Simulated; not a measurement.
# Band gap of WSe2 (layers cut from the bulk crystal) from density functionals to GW

Which level of theory is worth its cost for the gap of WSe2 (layers cut from the bulk crystal)?

Main program and level: unnamed code; density functionals, hybrids and G0W0, plane waves, PAW.

## Step 1: Starting point

The cell holds 9 atoms: 6 Se and 3 W. Its edges and angles: a = 3.234 Å, b = 3.234 Å, c = 54.800 Å, α = 90.0°, β = 90.0°, γ = 120.0°. It derives from WSe2. Regions: layer 1, 3 atoms (2 Se and 1 W); layer 2, 3 atoms (2 Se and 1 W); layer 3, 3 atoms (2 Se and 1 W). Vacuum lies along c.

The structure was relaxed with PBEsol-D3(BJ). At the settings of the band run the largest force is still 0.10 eV/Å. The runs that relaxed it are not among those shown. Spin-orbit coupling is left out unless a step names it. The Coulomb interaction is cut off across the vacuum.

## Step 2: PBEsol on the 6×6×1 mesh

Levels along a band path, at the cheap level, show where the edges lie and whether the meshes to come will hold them.

This step: DFT, PBEsol, plane waves, PAW; PAW set soft_1.

The input, input.yaml:

```yaml
crystal:
  lattice:
    - [3.2337893724, 0.0, 0.0]
    - [-1.6168946862, 2.800543747, 0.0]
    - [0.0, 0.0, 54.8]
  atoms:
    - { symbol: Se, position: [0.3333333333, 0.6666666667, 0.3559884775] }
    - { symbol: W, position: [0.6666666667, 0.3333333333, 0.3866714842] }
    - { symbol: Se, position: [0.3333333333, 0.6666666667, 0.4173668767] }
    - { symbol: Se, position: [0.6666666667, 0.3333333333, 0.4693430122] }
    - { symbol: W, position: [0.3333333333, 0.6666666667, 0.5] }
    - { symbol: Se, position: [0.6666666667, 0.3333333333, 0.5306569878] }
    - { symbol: Se, position: [0.3333333333, 0.6666666667, 0.5826331233] }
    - { symbol: W, position: [0.6666666667, 0.3333333333, 0.6133285158] }
    - { symbol: Se, position: [0.3333333333, 0.6666666667, 0.6440115225] }
  periodic: [true, true, false]
kpoints:
  mp_grid: { grid: [6, 6, 1] }
  band_path:
    path:
      - [0, 0, 0]
      - [0.5, 0, 0]
      - [0.3333333333333, 0.3333333333333, 0]
      - [0, 0, 0]
    npoints: 10
hamiltonian:
  xc: pbesol
  pseudopotentials: { kind: paw, paw: { folder: soft_1 }, xc_functional: pbe }
scf:
  occupations: { method: fermi_dirac, width: 0.02 }
  n_extra_bands: 7
output:
  eigenvalues: true
  forces: true
  stress: true
  write_density: true
  write_potential: true
  elf: true
  volumetric_format: npy
```

Command:

```console
$ dft run input.yaml --threads 2 --pin off --max-ram 92160MiB --backend cuda --events-out ev --progress --plain --runs-dir out --devices 1 --max-vram 13GiB
```

Numbers of over 12 decimals in the logs are rounded to 6 here.

The log of the run:

```text
scf.n_extra_bands = 7 over 69 filled bands (N_el = 138.0): the run solves 76 bands
GPUs: using 1 of 1 available (devices: 1).
Engine: dft, x86_64-unknown-linux-gnu
Pseudopotentials: kind: paw
Pseudopotential: Se, paw, valence charge 16, recommended cutoff 420 eV (normal), soft_1/Se.paw
Pseudopotential: W, paw, valence charge 14, recommended cutoff 420 eV (normal), soft_1/W.paw
Functional definition: PBEsol
  exchange = pbesol_x
  correlation = pbesol_c
device memory: the entry about to start is reckoned to put 4.7 GiB on a device that reports 61.9 GiB free (of which the cap on the GPU budget leaves the run 13.0 GiB)
GPU FFT provider: cuFFT
GPU libraries: cuBLAS 13.8.2, cuFFT 12.4.0, cuSOLVER 12.3.4
Crystal: 9 atoms, lattice volume = 496.289 Å³
Basis set: ecut = 420 eV, 9891 PW (Γ), exchange–correlation on 48×48×750 points (8 copies of the dense FFT grid, shifted against one another)
Bands: 76, of which v1, the nominal top of the filled ones, is band 69 counted from 1 (68 counted from 0)
Symmetry: 12 space group operations
Space group: P-6m2 (ITA 187), of the structure as read, at distance tolerance 7.9e-5 Å
k-points: 7 of 36 (time reversal used)
Non-local potential: Se, projectors of the file, l = 0: 2, l = 1: 2, l = 2: 3, l = 3: 1
Non-local potential: W, projectors of the file, l = 0: 3, l = 1: 2, l = 2: 2, l = 3: 1
PAW form: soft (Blöchl's): semilocal exchange-correlation on the pseudo side does not see the compensation charge
PAW frozen core: Se, regenerated for the run's functional, and the local potential with it (the file was generated under x = pbe(κ = 0.804, μ = 0.219515), c = pbe(β = 0.066725))
PAW frozen core: W, regenerated for the run's functional, and the local potential with it (the file was generated under x = pbe(κ = 0.804, μ = 0.219515), c = pbe(β = 0.066725))
PAW one-centre angular grid: Se, 590 points (default); XC on 64 Gauss nodes
PAW one-centre angular grid: W, 590 points (default); XC on 64 Gauss nodes
Initial density: superposition of atomic densities (neutral atoms: chi_scale 0, normalization atom)
Initial wavefunctions: pseudopotential atomic-orbital guess
GPU buffer pool allocated for 216000 grid points (all kernels)
GPU transforms: local potential and band sums: pruned to the plane-wave sphere, on 24×24×375
Functional: x = pbesol(κ = 0.804, μ = 0.123457), c = pbesol(β = 0.046)
iter 1 solved again at ethr=2.73e-3 eV; its pass at ethr=3.10e-3 eV (dr2=3.77e0 eV) is discarded
SCF iter   1: F=—  HF=-63324.291985 eV  |F-HF|=—  |Δ(HF+E_count)|=         —  Δρ=2.04e-2  dr2=3.68e0  ethr=2.73e-3  ⟨swp⟩=2.0  Hψ=3682  notcnv=0
preconditioner: auto → Resta (q_TF=auto, 2.204 Å⁻¹)  ε∞=3.3  [insulator: Δε(μ)=0.971 eV  Ē_g=8.069 eV  σ=0.020 eV  W_gap=1.00  n_scr=38 (ndim 8)  ℏωp=12.2 eV  f_vac=0.648  D(μ)=0.00/eV (n_scr^D=0)  ε∞_Penn≈3.3  vacuum switching on, ρ_ref=4.7e-3 e/Å³]
SCF iter   2: F=—  HF=-63323.443901 eV  |F-HF|=—  |Δ(HF+E_count)|=   8.48e-1  Δρ=1.14e-2  dr2=6.01e-1  ethr=2.67e-3  ⟨swp⟩=3.1  Hψ=940  notcnv=0
SCF iter   3: F=—  HF=-63323.323470 eV  |F-HF|=—  |Δ(HF+E_count)|=   1.20e-1  Δρ=5.47e-3  dr2=5.87e-1  ethr=4.36e-4  ⟨swp⟩=4.0  Hψ=1146  notcnv=0  defer=10
SCF iter   4: F=—  HF=-63323.239496 eV  |F-HF|=—  |Δ(HF+E_count)|=   8.40e-2  Δρ=1.46e-3  dr2=1.23e-2  ethr=4.26e-4  ⟨swp⟩=3.3  Hψ=752  notcnv=0  defer=10
SCF iter   5: F=—  HF=-63323.242308 eV  |F-HF|=—  |Δ(HF+E_count)|=   2.81e-3  Δρ=6.23e-4  dr2=1.75e-2  ethr=8.94e-6  ⟨swp⟩=4.9  Hψ=1463  notcnv=0  defer=10
SCF iter   6: F=—  HF=-63323.240954 eV  |F-HF|=—  |Δ(HF+E_count)|=   1.35e-3  Δρ=3.11e-4  dr2=1.00e-3  ethr=8.94e-6  ⟨swp⟩=3.4  Hψ=797  notcnv=0  defer=11
SCF iter   7: F=—  HF=-63323.241432 eV  |F-HF|=—  |Δ(HF+E_count)|=   4.78e-4  Δρ=1.15e-4  dr2=2.79e-4  ethr=7.26e-7  ⟨swp⟩=4.1  Hψ=1067  notcnv=0  defer=11
SCF iter   8: F=—  HF=-63323.241365 eV  |F-HF|=—  |Δ(HF+E_count)|=   6.64e-5  Δρ=7.34e-5  dr2=1.14e-4  ethr=2.02e-7  ⟨swp⟩=3.7  Hψ=999  notcnv=0  defer=11
SCF iter   9: F=—  HF=-63323.241125 eV  |F-HF|=—  |Δ(HF+E_count)|=   2.40e-4  Δρ=2.58e-5  dr2=7.28e-6  ethr=8.24e-8  ⟨swp⟩=3.3  Hψ=827  notcnv=0  defer=11
SCF iter  10: F=—  HF=-63323.241768 eV  |F-HF|=—  |Δ(HF+E_count)|=   6.43e-4  Δρ=9.99e-6  dr2=8.32e-7  ethr=5.28e-9  ⟨swp⟩=3.4  Hψ=981  notcnv=0  defer=11
SCF iter  11: F=—  HF=-63323.241769 eV  |F-HF|=—  |Δ(HF+E_count)|=   3.76e-7  Δρ=3.95e-6  dr2=1.03e-7  ethr=6.03e-10  ⟨swp⟩=3.9  Hψ=1281  notcnv=0  defer=11
SCF iter  12: F=-63323.241769 eV  HF=-63323.241769 eV  |F-HF|=2.01e-8  |Δ(HF+E_count)|=   1.46e-7  Δρ=8.61e-7  dr2=7.42e-9  ethr=7.25e-11  ⟨swp⟩=24.9  Hψ=5593  notcnv=0
SCF 1 converged in 12 iterations: F = -63323.241769 eV  dr2 = 7.42e-9
[...]
device memory: the entry about to start is reckoned to put 3.3 GiB on a device that reports 59.3 GiB free (of which the cap on the GPU budget leaves the run 13.0 GiB)
NSCF: frozen V_eff on 31 k-points
WARN: The output density's exchange-correlation potential varies sharply where the density is thin. Do not read a vacuum level from v_tot or v_xc, or from such a field of the output density. On a cell that repeats whose density bears no net charge and no dipole along the vacuum's axis use v_es (v_loc + v_h of the components); under efield.dipole_correction with no amplitude use v_es + v_field, which holds any externa [...]
SCF converged after 12 iterations
Free energy (F): -63323.241769 eV
Harris-Foulkes:  -63323.241769 eV  (|F-HF|=2.01e-8)
Internal energy: -63323.241769 eV  (E = F + TS)
E sigma→0 (E₀):  -63323.241769 eV
Fermi energy:    -4.316230 eV
--- Per-component energies (eV) ---
  E_band       = -4979.457134
  E_kinetic    = 1942.114171
  E_local      = -1464834.419168  (includes V_loc(G=0)·N_el)
  E_nonlocal   = -2183.803187
  E_hartree    = 731483.305895
  E_xc         = -1310.789728
  E_vxc        = -1242.916423  (∫ρ·V_xc dr)
  E_paw        = -37870.921845  (= ΣΔE_a)
  E_vpaw       = -1626.987693  (= ΣTr[D̂ρ^β])
  E_aug_tail   = -0.001738  (compensation charges beyond the density's cutoff)
  E_ewald      = 709444.557547
  E_core_change = 6.716284  (= ΣΔE_core)
  E_smearing   = -0.000000  (= −TS)
  E_closure    = -0.000000  (closes the sum)
  Σ components = -63323.241769   (vs F -63323.241769, Δ=0.00e0)
--- Forces (eV/Å), atoms counted from 1 ---
  atom   1  Se     0.00000000     0.00000000    -0.09204145
  atom   2  W     -0.00000000    -0.00000000    -0.10076462
  atom   3  Se     0.00000000     0.00000000    -0.04236230
  atom   4  Se    -0.00000000    -0.00000000     0.01199735
  atom   5  W      0.00000000     0.00000000     0.00000000
  atom   6  Se    -0.00000000    -0.00000000    -0.01199735
  atom   7  Se     0.00000000     0.00000000     0.04236230
  atom   8  W     -0.00000000    -0.00000000     0.10076462
  atom   9  Se     0.00000000     0.00000000     0.09204145
  max |Σ_I F_I| component: 1.13e-16 eV/Å
--- 2D stress c σ (N/m, compression-positive) ---
        6.704852       0.000000       0.000000
        0.000000       6.704852       0.000000
        0.000000       0.000000       0.000000
  P = ½ c Tr σ = 6.7049 N/m
--- Band table (eV; the first three rows and the last of 7) ---
  k-point 0: bands = [... 65 lower, -6.1802, -5.9126, -5.0300, -4.7628, -2.0415, -2.0415, -2.0332, -2.0332, ... 3 higher]
  k-point 1: bands = [... 65 lower, -6.1422, -5.9188, -5.5565, -5.5207, -3.0430, -2.8601, -2.6115, -2.4733, ... 3 higher]
  k-point 2: bands = [... 65 lower, -6.3176, -6.3040, -6.1816, -6.1020, -3.1820, -2.9121, -2.7696, -2.6581, ... 3 higher]
  k-point 6: bands = [... 65 lower, -7.4011, -5.2962, -5.1468, -4.9963, -3.2803, -3.2650, -3.2646, -3.0274, ... 3 higher]
```

Elapsed: 16 s, on 1 × NVIDIA H100 80GB HBM3 (shared by 6 runs) with 2 threads of AMD EPYC 7R13 (Zen 3), shared host; peak memory 1.2 GiB; 12 s of CPU time.

In the SCF lines HF is the Harris–Foulkes energy and dr2 the Hartree energy of the density residual, in eV; the loop may stop once dr2 is under the threshold and the program's other checks hold. Hψ counts applications of the Hamiltonian.

Numbers from this step:

```yaml
filled_bands: 69
gap: 0.9289 eV
valence_top_at: Γ
conduction_bottom_at: k = (0.167, 0.167, 0.000)
least_direct_gap: 1.716 eV
cell_height: 54.80 Å
thickness_between_outer_atoms: 15.78 Å
ionisation_potential_top_face: 4.763 eV
electron_affinity_top_face: 3.834 eV
```

The gap is indirect, with the least direct gap 0.79 eV higher.

## Step 3: PBEsol+SOC on the 6×6×1 mesh

The many-body steps leave out spin-orbit coupling, so its effect is taken from a two-component run, with twice the bands.

This step: DFT, PBEsol with spin-orbit coupling, plane waves, PAW; PAW set soft_1.

input.yaml: that of step 2 with these lines changed.

```diff
@@ -20,13 +20,16 @@
     path:
-      - [0, 0, 0]
-      - [0.5, 0, 0]
-      - [0.3333333333333, 0.3333333333333, 0]
-      - [0, 0, 0]
-    npoints: 10
+      - [0.0, 0.0, 0.0]
+      - [0.5, 0.0, 0.0]
+      - [0.3333333333, 0.3333333333, 0.0]
+      - [0.1666666667, 0.1666666667, 0.0]
+    npoints: 1
 hamiltonian:
   xc: pbesol
-  pseudopotentials: { kind: paw, paw: { folder: soft_1 }, xc_functional: pbe }
+  pseudopotentials: { kind: paw_fr, paw: { folder: soft_1 }, xc_functional: pbe }
 scf:
   occupations: { method: fermi_dirac, width: 0.02 }
-  n_extra_bands: 7
+  n_extra_bands: 14
+magnetization:
+  noncollinear: true
+  spin_orbit: true
 output:
@@ -35,5 +38 @@
   stress: true
-  write_density: true
-  write_potential: true
-  elf: true
-  volumetric_format: npy
```

The log of the run:

```text
[...]
GPUs: using 1 of 1 available (devices: 1).
[...]
non-collinear run that drives no moment, with spin-orbit: no starting moment large enough to seed its density (crystal.atoms[].spin), no starting occupations that ask for one, no magnetisation constraint and no magnetic field, so the semilocal B_xc is pinned to zero
[...]
GPU FFT provider: cuFFT
GPU libraries: cuBLAS 13.8.2, cuFFT 12.4.0, cuSOLVER 12.3.4
Crystal: 9 atoms, lattice volume = 496.289 Å³
Basis set: ecut = 420 eV, 9891 PW (Γ), exchange–correlation on 48×48×750 points (8 copies of the dense FFT grid, shifted against one another)
Bands: 152, of which v1, the nominal top of the filled ones, is band 138 counted from 1 (137 counted from 0)
Symmetry: 12 space group operations + 12 with time reversal
[...]
k-points: 7 of 36 (time reversal used)
[...]
atom   5  W      0.00000000     0.00000000     0.00000000
  atom   6  Se    -0.00000000    -0.00000000     0.00127984
  atom   7  Se     0.00000000     0.00000000     0.02859565
  atom   8  W      0.00000000    -0.00000000     0.10198998
  atom   9  Se     0.00000000     0.00000000     0.10219232
  max |Σ_I F_I| component: 1.08e-16 eV/Å
--- 2D stress c σ (N/m, compression-positive) ---
        6.652773       0.000000       0.000000
        0.000000       6.652773       0.000000
        0.000000       0.000000       0.000000
  P = ½ c Tr σ = 6.6528 N/m
--- Band table (eV; the first three rows and the last of 7) ---
  k-point 0: bands = [... 134 lower, -4.9815, -4.9815, -4.6970, -4.6970, -2.2005, -2.2005, -2.1627, -2.1627, ... 10 higher]
  k-point 1: bands = [... 134 lower, -5.5201, -5.5201, -5.4692, -5.4692, -3.0401, -3.0401, -2.8605, -2.8605, ... 10 higher]
  k-point 2: bands = [... 134 lower, -6.0831, -6.0831, -6.0102, -6.0102, -3.2028, -3.2028, -2.9604, -2.9604, ... 10 higher]
  k-point 6: bands = [... 134 lower, -5.3458, -4.9203, -4.8917, -4.8441, -3.3913, -3.3751, -3.3274, -3.2819, ... 10 higher]
[key lines of the parts left out:]
SCF converged after 12 iterations
Magnetization: |M| = 0.0000 μB,  M = (+0.0000, +0.0000, +0.0000) μB
Free energy (F): -63396.579217 eV
Fermi energy:    -4.283284 eV
```

The job ended after 14 s (1 × NVIDIA H100 80GB HBM3 (shared by 6 runs) with 2 threads; peak memory 1.3 GiB).

Numbers from this step:

| Item | Value |
| --- | --- |
| gap | 0.8588 eV |
| valence top at | Γ |
| conduction bottom at | k = (0.167, 0.167, 0.000) |
| least direct gap | 1.453 eV |
| cell height | 54.80 Å |
| thickness between outer atoms | 15.78 Å |
| ionisation potential (top face) | 4.697 eV |
| electron affinity (top face) | 3.838 eV |

The gap stands −0.07 eV against PBEsol.

## Step 4: HSE06 on the 6×6×1 mesh

The screened hybrid is the usual rung above semilocal functionals: a quarter of exact exchange, cut off beyond a few ångström.

This step: DFT, HSE06, plane waves, PAW; PAW set soft_1.

input.yaml: that of step 3 with these lines changed.

```diff
@@ -26,13 +26,12 @@
 hamiltonian:
-  xc: pbesol
-  pseudopotentials: { kind: paw_fr, paw: { folder: soft_1 }, xc_functional: pbe }
+  xc: hse06
+  pseudopotentials: { kind: paw, paw: { folder: soft_1 } }
 scf:
-  occupations: { method: fermi_dirac, width: 0.02 }
-  n_extra_bands: 14
-magnetization:
-  noncollinear: true
-  spin_orbit: true
+  occupations: { method: fixed }
+  n_extra_bands: 7
 output:
   eigenvalues: true
-  forces: true
-  stress: true
+  write_density: true
+  write_potential: true
+  elf: true
+  volumetric_format: npy
```

The log of the run:

```text
[...]
GPUs: using 1 of 1 available (devices: 1).
[...]
davidson cushion auto → on  (no smearing: the cushion is to keep the highest requested band from converging to the state above it; pin scf.eigensolver.cushion to override)
[...]
GPU FFT provider: cuFFT
GPU libraries: cuBLAS 13.8.2, cuFFT 12.4.0, cuSOLVER 12.3.4
Crystal: 9 atoms, lattice volume = 496.289 Å³
Basis set: ecut = 420 eV, 9891 PW (Γ)
[...]
k-point 0: bands = [... 65 lower, -6.6533, -6.3233, -5.3926, -5.0544, -1.7108, -1.7108, -1.7027, -1.7027, ... 3 higher]
  k-point 1: bands = [... 65 lower, -6.6772, -6.3551, -5.9699, -5.8965, -2.7648, -2.5782, -2.3035, -2.2047, ... 3 higher]
  k-point 2: bands = [... 65 lower, -6.8653, -6.8216, -6.7338, -6.6453, -2.9140, -2.6253, -2.4925, -2.3719, ... 3 higher]
  k-point 6: bands = [... 65 lower, -8.0963, -5.6192, -5.4599, -5.3015, -3.0896, -3.0721, -3.0715, -2.7033, ... 3 higher]
  the weakly bound empty levels are not read free of the cell's end (exact_exchange)
[key lines of the parts left out:]
Free energy (F): -63988.723028 eV
Fermi energy:    -5.054360 eV
```

Wall time 72 s (1 × NVIDIA H100 80GB HBM3 (shared by 6 runs) with 2 threads); peak memory 2.2 GiB.

This step gave:

```yaml
gap: 1.422 eV
valence_top_at: Γ
conduction_bottom_at: k = (0.167, 0.167, 0.000)
least_direct_gap: 2.212 eV
ionisation_potential_top_face: 5.054 eV
electron_affinity_top_face: 3.632 eV
```

The gap stands +0.49 eV against PBEsol.

## Step 5: G0W0@PBEsol, 6×6×1 mesh, 660 empty bands, screening to 70 eV, PAW set soft_1 files

Now the one-shot GW correction: screening in the RPA, then the self-energy of the levels asked for. This step takes PAW set soft_1 files.

This step: G0W0 on PBEsol, plane waves, PAW; PAW set soft_1.

input.yaml: that of step 4 with these lines changed.

```diff
@@ -18,20 +18,13 @@
   mp_grid: { grid: [6, 6, 1] }
-  band_path:
-    path:
-      - [0.0, 0.0, 0.0]
-      - [0.5, 0.0, 0.0]
-      - [0.3333333333, 0.3333333333, 0.0]
-      - [0.1666666667, 0.1666666667, 0.0]
-    npoints: 1
 hamiltonian:
-  xc: hse06
-  pseudopotentials: { kind: paw, paw: { folder: soft_1 } }
+  xc: pbesol
+  pseudopotentials: { kind: paw, paw: { folder: soft_1 }, xc_functional: pbe }
 scf:
   occupations: { method: fixed }
-  n_extra_bands: 7
-output:
-  eigenvalues: true
-  write_density: true
-  write_potential: true
-  elf: true
-  volumetric_format: npy
+  convergence: { dr2_threshold: 1.0e-10 }
+gw:
+  n_empty_bands: 660
+  ecut_chi: 70.0
+  qp_bands: [v3, c3]
+  qp_kpoints: band_edges
+  screening: { model: contour_deformation }
```

The log of the run:

```text
GPUs: using 1 of 1 available (devices: 1).
[...]
GPU FFT provider: cuFFT
GPU libraries: cuBLAS 13.8.2, cuFFT 12.4.0, cuSOLVER 12.3.4
Crystal: 9 atoms, lattice volume = 496.289 Å³
Basis set: ecut = 420 eV, 9891 PW (Γ)
Bands: 83, of which v1, the nominal top of the filled ones, is band 69 counted from 1 (68 counted from 0)
[... 1 set-up line as in the run before ...]
[...]
k-points: 7 of 36 (time reversal used)
[...]
1    68     -5.5562   -18.9346     1.1631   -17.7899  0.7523    -5.5379    -5.5379  root
[...]
6    69     -4.9961   -18.6353     0.5214   -18.2112  0.7507    -4.8988    -4.8987  root
     6    70     -3.2800   -15.6189    -3.7576   -19.9808  0.7488    -2.6684    -2.6757  root
     6    71     -3.2648   -15.6124    -3.7562   -19.9900  0.7435    -2.6352    -2.6435  root
     6    72     -3.2643   -15.6054    -3.7565   -19.9833  0.7436    -2.6347    -2.6431  root
[key lines of the parts left out:]
SCF converged after 15 iterations
Free energy (F): -63323.241772 eV
Fermi energy:    -4.762522 eV
```

The job ended after 98 s (1 × NVIDIA H100 80GB HBM3 (shared by 6 runs) with 2 threads; peak memory 2.7 GiB; 2.4 min of CPU time).

This step gave:

* bands summed: 729
* plane waves in the screening matrix: 639
* G0W0 gap on the mesh: 1.261 eV
* k of the valence top: 0, 0, 0
* k of the conduction bottom: 0.1667, 0.1667, 0
* starting gap on the mesh: 0.9289 eV
* least direct G0W0 gap on the computed points: 2.223 eV

The gap on the mesh goes from 0.93 eV to 1.26 eV, a correction of +0.33 eV. Between the two edge states, bare exchange in place of the xc potential would open the gap by 4.30 eV, and correlation takes back 3.96 eV.

## Step 6: The ladder

Times are wall times on 1 × NVIDIA H100 80GB HBM3 (shared by 6 runs) with 2 threads of AMD EPYC 7R13 (Zen 3), shared host, good to a factor of about two. G0W0 rows are gaps on the mesh, lowered by the amount that the mesh misses the start's edges, a rough step that assumes the same correction there, and left as they are where G0W0 moved an edge. Each GW time includes its own self-consistent start, and the row with a band path holds that path's cost.

```csv
level,mesh,"empty bands, cutoff",gap (eV),least direct gap (eV),time
PBEsol,6×6×1,-,0.93,1.72,16 s
PBEsol+SOC,6×6×1,-,0.86,1.45,14 s
HSE06,6×6×1,-,1.42,2.21,72 s
G0W0@PBEsol,6×6×1,"660, 70 eV",1.26,-,98 s
```

## Step 7: What came out

```json
{"PBEsol": "0.93 eV", "PBEsol+SOC": "0.86 eV", "HSE06": "1.42 eV", "G0W0@PBEsol": "1.26 eV (729 bands)", "how G0W0 is read": "gap on the mesh, lowered by the amount that the mesh misses the start's edges, a rough step that assumes the same correction there", "known limits": "not at the basis limit; coarse mesh for a sheet; no spin-orbit coupling"}
```

**Reading.** The lowest rung within 0.25 eV of G0W0@PBEsol is HSE06 (1.42 eV). Of the functionals, HSE06 lies nearest G0W0@PBEsol (+0.16 eV). Spin-orbit coupling changes the PBEsol gap by −0.07 eV; only rows marked SOC hold it. Bands and cutoff are finite, so the gap is not at the basis limit. The miss can reach some tenths of an eV and take either sign; the mesh is an error of its own. The mesh in the plane is coarse for a sheet; gap and any exciton binding can still move on denser ones.

[Paths, hosts, dates, memory and timing lines, banners, echoed tables and standing remarks are left out of the program output.]

[Logs are printed without paths, hosts, clocks, repeated set-up lines and the standing remarks that a program may print on its own settings, such as how far it seeks lower states.]

[Runs of the session that timed out or met a known fault of the program may be left out.]

[Cells called generated may have been cut or substituted from an entry of the Crystallography Open Database or the Materials Project.]

[Hosts, paths, dates, database ids (printed as entryN), source tags and the programs' standing remarks are cut or masked in the printed files.]
